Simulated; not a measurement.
# CrO2: which magnetic order is lowest, part 2 of 2

Aim: find out whether CrO2 carries moments, and which collinear order costs least.

Plane-wave spin-polarised DFT; first run at PBEsol with U = 3.5 eV on Cr d; each input names its own settings.

So far, largest site moment (μB): step 2 (order 1, typed as ferro ++) 2.07; step 3 (start 2: antiferro q=(0,0,1/2) +−+−) 1.92; step 4 (start 3: antiferro +−) 1.85.

**5. Order 4, typed as antiferro q=(1/2,1/2,1/2) +−+−**

Level of this step: PBEsol with U = 3.5 eV on Cr d; plane-wave spin-polarised DFT, collinear, default PAW files, self-consistent single point.

A self-consistent run from these starting moments shows which magnetic state they lead to.

To compare like with like, the orbital state of the lowest run so far is carried over.

The cell is doubled to 12 atoms to hold this order.

The input, input.yaml:

```yaml
crystal:
  lattice:
    - [8.8961020132, 0.0, 0.0]
    - [4.4480510066, 4.5292350067, 0.0]
    - [4.4480510066, 0.0, 2.985964]
  atoms:
    - { symbol: Cr, position: [0.75, 0.5, 0.5], spin: 3.0 }
    - { symbol: Cr, position: [0.25, 0.5, 0.5], spin: -3.0 }
    - { symbol: Cr, position: [0.0, 0.0, 0.0], spin: 3.0 }
    - { symbol: Cr, position: [0.5, 0.0, 0.0], spin: -3.0 }
    - { symbol: O, position: [0.051576, 0.189817, 0.5] }
    - { symbol: O, position: [0.551576, 0.189817, 0.5] }
    - { symbol: O, position: [0.448424, 0.810183, 0.5] }
    - { symbol: O, position: [0.948424, 0.810183, 0.5] }
    - { symbol: O, position: [0.008607, 0.689817, 0.0] }
    - { symbol: O, position: [0.508607, 0.689817, 0.0] }
    - { symbol: O, position: [0.991393, 0.310183, 0.0] }
    - { symbol: O, position: [0.491393, 0.310183, 0.0] }
magnetization:
  spin_polarized: true
kpoints:
  mp_grid: { grid: [5, 5, 10] }
hamiltonian:
  xc: pbesol
  hubbard:
    occupation_matrices:
      a0_more:
        matrix:
          - [0.8104, 0.0, 0.0, -0.0157, -0.2528]
          - [0.0, 0.6222, -0.2405, 0.0, 0.0]
          - [0.0, -0.2405, 0.6616, 0.0, 0.0]
          - [-0.0157, 0.0, 0.0, 0.7153, -0.0158]
          - [-0.2528, 0.0, 0.0, -0.0158, 0.5998]
      a0_less:
        matrix:
          - [0.1396, 0.0, 0.0, 0.0052, 0.0912]
          - [0.0, 0.1974, 0.081, 0.0, 0.0]
          - [0.0, 0.081, 0.1872, 0.0, 0.0]
          - [0.0052, 0.0, 0.0, 0.1205, 0.0068]
          - [0.0912, 0.0, 0.0, 0.0068, 0.2184]
      a1_more:
        matrix:
          - [0.8104, 0.0, 0.0, -0.0157, 0.2528]
          - [0.0, 0.6222, 0.2405, 0.0, 0.0]
          - [0.0, 0.2405, 0.6616, 0.0, 0.0]
          - [-0.0157, 0.0, 0.0, 0.7153, 0.0158]
          - [0.2528, 0.0, 0.0, 0.0158, 0.5998]
      a1_less:
        matrix:
          - [0.1396, 0.0, 0.0, 0.0052, -0.0912]
          - [0.0, 0.1974, -0.081, 0.0, 0.0]
          - [0.0, -0.081, 0.1872, 0.0, 0.0]
          - [0.0052, 0.0, 0.0, 0.1205, -0.0068]
          - [-0.0912, 0.0, 0.0, -0.0068, 0.2184]
    sites:
      - { site: 0, l: d, u_eff: 3.5, starting_ns: [{ spin: up, occupation_matrix: a0_more }, { spin: down, occupation_matrix: a0_less }] }
      - { site: 1, l: d, u_eff: 3.5, starting_ns: [{ spin: up, occupation_matrix: a0_less }, { spin: down, occupation_matrix: a0_more }] }
      - { site: 2, l: d, u_eff: 3.5, starting_ns: [{ spin: up, occupation_matrix: a1_more }, { spin: down, occupation_matrix: a1_less }] }
      - { site: 3, l: d, u_eff: 3.5, starting_ns: [{ spin: up, occupation_matrix: a1_less }, { spin: down, occupation_matrix: a1_more }] }
    projectors: ortho-atomic
scf:
  occupations: { method: fermi_dirac, width: 0.05 }
  lower_state_search: "off"
checkpoint:
  write: ground.run
  compress: false
  write_wavefunctions: false
  write_every: 100000
```

On the command line:

```sh
> dft run input.yaml --threads 8 --pin off --max-ram 15360MiB --backend cpu --events-out ev --progress --plain --runs-dir out
```

Numbers of over 12 decimals in the logs are rounded to 6 here.

The program printed:

```text
[...]
Crystal: 12 atoms, lattice volume = 120.312 Å³
Basis set: ecut = 420 eV, 2349 PW (Γ)
Bands: 70, of which v1, the nominal top of the filled ones, is band 52 counted from 1 (51 counted from 0)
Symmetry: 4 space group operations
[...]
k-points: 54 of 250 (time reversal used)
[...]
Starting moments: Σ|m| = 12 μB on 4 of 12 sites
[...]
Free energy (F): -17873.900721 eV
[...]
Internal energy: -17873.890792 eV  (E = F + TS)
E sigma→0 (E₀):  -17873.895756 eV
Entropy (-TS):   -0.009928 eV (-0.827 meV/atom)
Fermi energy:    9.087922 eV
[...]
--- Specified on-site occupations, and those of the state reported ---
  electrons in the specified blocks: 17.0896 specified, 16.9888 found
[...]
Occupation matrices written to <dir>
[key lines of the parts left out:]
SCF converged after 15 iterations
Magnetization: 0.0000 μB (52.0000 up, 52.0000 down)
```

It took 8.8 s on 8 threads of Arm Neoverse V2, shared host; peak memory 1.1 GiB.

The run ends antiferromagnetic, with moments up to 1.91 μB, 74.1 meV an atom above the first run in free energy.

**6. Order 5, typed as antiferro q=(1/2,1/2,0) +−+−**

The shells start from the occupation matrices of the lowest run so far, in the hope that the orders share one orbital state.

This order needs a doubled cell of 12 atoms.

This run holds the same structure in another cell (c 5.357 → 2.986 Å, α 54.4 → 90.0°, β 33.9 → 90.0°).

Edit input.yaml of step 5 so:

```diff
@@ -4,12 +4,12 @@
     - [4.4480510066, 4.5292350067, 0.0]
-    - [4.4480510066, 0.0, 2.985964]
+    - [0.0, 0.0, 2.985964]
   atoms:
-    - { symbol: Cr, position: [0.75, 0.5, 0.5], spin: 3.0 }
-    - { symbol: Cr, position: [0.25, 0.5, 0.5], spin: -3.0 }
+    - { symbol: Cr, position: [0.0, 0.5, 0.5], spin: 3.0 }
+    - { symbol: Cr, position: [0.5, 0.5, 0.5], spin: -3.0 }
     - { symbol: Cr, position: [0.0, 0.0, 0.0], spin: 3.0 }
     - { symbol: Cr, position: [0.5, 0.0, 0.0], spin: -3.0 }
-    - { symbol: O, position: [0.051576, 0.189817, 0.5] }
-    - { symbol: O, position: [0.551576, 0.189817, 0.5] }
-    - { symbol: O, position: [0.448424, 0.810183, 0.5] }
-    - { symbol: O, position: [0.948424, 0.810183, 0.5] }
+    - { symbol: O, position: [0.301576, 0.189817, 0.5] }
+    - { symbol: O, position: [0.801576, 0.189817, 0.5] }
+    - { symbol: O, position: [0.698424, 0.810183, 0.5] }
+    - { symbol: O, position: [0.198424, 0.810183, 0.5] }
     - { symbol: O, position: [0.008607, 0.689817, 0.0] }
@@ -21,3 +21,3 @@
 kpoints:
-  mp_grid: { grid: [5, 5, 10] }
+  mp_grid: { grid: [3, 6, 8] }
 hamiltonian:
```

The program printed:

```text
[...]
Crystal: 12 atoms, lattice volume = 120.312 Å³
Basis set: ecut = 420 eV, 2325 PW (Γ)
Bands: 70, of which v1, the nominal top of the filled ones, is band 52 counted from 1 (51 counted from 0)
Symmetry: 4 space group operations
[...]
k-points: 50 of 144
[...]
Starting moments: Σ|m| = 12 μB on 4 of 12 sites
[...]
Free energy (F): -17873.951175 eV
[...]
Internal energy: -17873.907850 eV  (E = F + TS)
E sigma→0 (E₀):  -17873.929513 eV
Entropy (-TS):   -0.043325 eV (-3.610 meV/atom)
Fermi energy:    9.147848 eV
[...]
--- Specified on-site occupations, and those of the state reported ---
  electrons in the specified blocks: 17.0896 specified, 17.0585 found
[...]
Occupation matrices written to <dir>
[key lines of the parts left out:]
SCF converged after 20 iterations
Magnetization: 0.0000 μB (52.0000 up, 52.0000 down)
```

Run time: 6.9 s. Hardware: 8 threads; peak memory 1.2 GiB.

The run ends antiferromagnetic, with moments up to 1.97 μB, 69.9 meV an atom above the first run in free energy.

**7. Order 6, typed as antiferro q=(0,1/2,0) +−+−**

The shells start from the occupation matrices of the lowest run so far, in the hope that the orders share one orbital state.

The cell is doubled to 12 atoms to hold this order.

This run holds the same structure in another cell (a 8.896 → 4.448 Å, b 6.348 → 9.058 Å, γ 45.5 → 90.0°).

input.yaml, the sections that differ from step 6:

```yaml
crystal:
  lattice:
    - [4.4480510066, 0.0, 0.0]
    - [0.0, 9.0584700134, 0.0]
    - [0.0, 0.0, 2.985964]
  atoms:
    - { symbol: Cr, position: [0.5, 0.25, 0.5], spin: 3.0 }
    - { symbol: Cr, position: [0.5, 0.75, 0.5], spin: -3.0 }
    - { symbol: Cr, position: [0.0, 0.0, 0.0], spin: 3.0 }
    - { symbol: Cr, position: [0.0, 0.5, 0.0], spin: -3.0 }
    - { symbol: O, position: [0.792969, 0.0949085, 0.5] }
    - { symbol: O, position: [0.792969, 0.5949085, 0.5] }
    - { symbol: O, position: [0.207031, 0.4050915, 0.5] }
    - { symbol: O, position: [0.207031, 0.9050915, 0.5] }
    - { symbol: O, position: [0.707031, 0.3449085, 0.0] }
    - { symbol: O, position: [0.707031, 0.8449085, 0.0] }
    - { symbol: O, position: [0.292969, 0.1550915, 0.0] }
    - { symbol: O, position: [0.292969, 0.6550915, 0.0] }
kpoints:
  mp_grid: { grid: [6, 3, 8] }
# magnetization, hamiltonian, scf, checkpoint: as in step 6
```

The program printed:

```text
[...]
Crystal: 12 atoms, lattice volume = 120.312 Å³
Basis set: ecut = 420 eV, 2321 PW (Γ)
Bands: 70, of which v1, the nominal top of the filled ones, is band 52 counted from 1 (51 counted from 0)
Symmetry: 4 space group operations
[...]
k-points: 40 of 144 (time reversal used)
[...]
Starting moments: Σ|m| = 12 μB on 4 of 12 sites
[...]
Free energy (F): -17874.232875 eV
[...]
Internal energy: -17874.215509 eV  (E = F + TS)
E sigma→0 (E₀):  -17874.224192 eV
Entropy (-TS):   -0.017365 eV (-1.447 meV/atom)
Fermi energy:    9.093730 eV
[...]
--- Specified on-site occupations, and those of the state reported ---
  electrons in the specified blocks: 17.0896 specified, 17.0830 found
[...]
Occupation matrices written to <dir>
[key lines of the parts left out:]
SCF converged after 19 iterations
Magnetization: 0.0000 μB (52.0000 up, 52.0000 down)
```

Elapsed: 7.6 s, on 8 threads; peak memory 0.9 GiB; 57 s of CPU time.

The run ends antiferromagnetic, with moments up to 2.00 μB, 46.4 meV an atom above the first run in free energy.

**8. Ranking**

Lowest of the starts tried; no proof of the ground state. Ranking, by row:

| typed order | final state | order kept | energy over the lowest (meV an atom) | energy (meV a magnetic atom) | largest moment (μB) | net moment (μB a cell) | atoms |
| --- | --- | --- | --- | --- | --- | --- | --- |
| ferro ++ | ferromagnetic | yes | 0 | 0 | 2.069 | 4 | 6 |
| antiferro q=(0,1/2,0) +-+- | antiferromagnetic | yes | 46.42 | 139.3 | 1.995 | 0 | 12 |
| antiferro q=(1/2,1/2,0) +-+- | antiferromagnetic | yes | 69.89 | 209.7 | 1.97 | 0 | 12 |
| antiferro q=(1/2,1/2,1/2) +-+- | antiferromagnetic | yes | 74.1 | 222.3 | 1.913 | 0 | 12 |
| antiferro q=(0,0,1/2) +-+- | antiferromagnetic | yes | 76.39 | 229.2 | 1.92 | 0 | 12 |
| antiferro +- | antiferromagnetic | yes | 101.2 | 303.5 | 1.848 | 0 | 6 |

**9. Against a Heisenberg model**

Couplings from a run on the lowest state (constrained moments), the nearest shells, then any above a tenth of the largest J:

| pair | distance (Å) | mean J (meV) | range within the shell (meV) |
| --- | --- | --- | --- |
| Cr–Cr | 2.99 | 18.7 | 0 |
| Cr–Cr | 3.51 | 14.8 | 0 |
| Cr–Cr | 4.45 | 1.66 | 0 |
| Cr–Cr | 4.53 | 1.27 | 0 |
| Cr–Cr | 5.36 | 0.890 | 0 |
| Cr–Cr | 5.42 | 0.787 | 0 |
| Cr–Cr | 5.49 | -0.123 | 0 |
| Cr–Cr | 5.97 | -0.453 | 0 |

With E = −Σ J e·e over ordered pairs, summed pair by pair out to 10.92 Å, the orders cost (meV a magnetic atom):

```
                   typed order  self-consistent  from the couplings
                      ferro ++              0.0                 0.0
    antiferro q=(0,1/2,0) +-+-            139.3               123.9
  antiferro q=(1/2,1/2,0) +-+-            209.7               142.2
antiferro q=(1/2,1/2,1/2) +-+-            222.3               203.4
    antiferro q=(0,0,1/2) +-+-            229.2               205.1
                  antiferro +-            303.5               234.2
```

**10. Summary of results**

* lowest state found: ferromagnetic (typed ferro ++)
* largest site moment in that state: 2.07 μB
* net moment a cell in that state: 4 μB
* next state: antiferromagnetic, 139 meV a magnetic atom higher

**Reading.** Of the runs that finished, the ferromagnetic state from the start «ferro ++» lies lowest, with moments up to 2.07 μB, 139 meV a magnetic atom below the next, an antiferromagnetic state. The couplings rank the orders as the self-consistent runs do; the largest miss is 69.2 meV, on an order at 303 meV.

What this leaves open: The k meshes of the cells are not all equivalent, which blurs small differences. Only free energies at a smearing of 0.05 eV are compared; with states at the Fermi level the differences shift at zero width. Only 6 distinct end states were reached, which is no proof of the ground state: further patterns and wavevectors are not in the ranking. The cell is a computed entry of a database, at its computed volume; whether it is the phase that this substance takes at low temperature was not checked, so the results belong to this structure alone. This state has no gap, for one spin at least. Whether the real crystal is a metal was not checked: correlation or a distortion that this level or cell lacks can open a gap in such compounds, and a U can create order in a metal.

[Logs and program files are shortened in this print: banners, set-up blocks, solver, clock and traceback lines can be left out without a mark of their own.]

[Logs are printed without paths, hosts, clocks, repeated set-up lines and the standing remarks that a program may print on its own settings, such as how far it seeks lower states.]

[Hosts, paths, dates, database ids (printed as entryN), source tags and the programs' standing remarks are cut or masked in the printed files.]

[Where a cell is said to come from a database of computed structures, the database is the Materials Project.]
